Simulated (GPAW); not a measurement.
CsGeBr3 (R3m), treated twice.

```cif
data_structure
_symmetry_space_group_name_H-M 'P 1'
_symmetry_Int_Tables_number 1
_cell_length_a 5.6682
_cell_length_b 5.6682
_cell_length_c 5.6682
_cell_angle_alpha 88.897
_cell_angle_beta 88.897
_cell_angle_gamma 88.897
_cell_volume 182.01
loop_
_atom_site_label
_atom_site_type_symbol
_atom_site_fract_x
_atom_site_fract_y
_atom_site_fract_z
_atom_site_occupancy
Cs1 Cs 0.00130 0.00130 0.00130 1
Ge2 Ge 0.47708 0.47708 0.47708 1
Br3 Br 0.02867 0.50547 0.50547 1
Br4 Br 0.50547 0.50547 0.02867 1
Br5 Br 0.50547 0.02867 0.50547 1
```

The cell and positions are those that the Materials Project relaxed with its own functionals (PBE, PBE+U or r2SCAN), kept fixed. Spin-orbit coupling is left out unless a run names it.

The first (GPAW, G0W0 on LDA, PAW, 2×2×2 mesh, 284 bands, screening to 78 eV, Godby-Needs plasmon pole) moved the gap on the mesh from 1.10 eV to 2.16 eV.

What gap does the second give (GPAW, one-shot HSE06 on LDA, PAW, 2×2×2 mesh, static)?

1.99 eV, that is −0.17 eV from the first. A hybrid holds a fixed share of exchange, and no screening is computed.

The 2×2×2 mesh is coarse for this cell, which bears on the long-range parts of exchange and screening.

Wall times in the study that this comes from, which may hold more runs than are used here (GPAW, CsGeBr3, 5 atoms, cutoff 450 eV), all on 4 MPI ranks of Arm Neoverse V2, shared host:

| run | level | k-mesh | bands | screening cutoff | frequencies | wall time |
| --- | --- | --- | --- | --- | --- | --- |
| SCF | LDA | 4×4×4 | – | – | – | 8.8 s |
| states at fixed density | LDA | 2×2×2 | 622 | – | – | 57 s |
| G0W0 | LDA | 2×2×2 | 284 | 78 eV | plasmon pole | 28 s |
| hybrid levels | HSE06 on LDA | 2×2×2 | – | – | – | 2.8 s |

Each time is that of one step. Some steps read the files of earlier runs, which need not all be listed here.

[Paths, hosts, dates, memory and timing lines, banners, echoed tables and standing remarks are left out of the program output.]

[Logs are printed without paths, hosts, clocks, repeated set-up lines and the standing remarks that a program may print on its own settings, such as how far it seeks lower states.]

[Runs of the session that timed out or met a known fault of the program may be left out.]

[Hosts, paths, dates, database ids (printed as entryN), source tags and the programs' standing remarks are cut or masked in the printed files.]
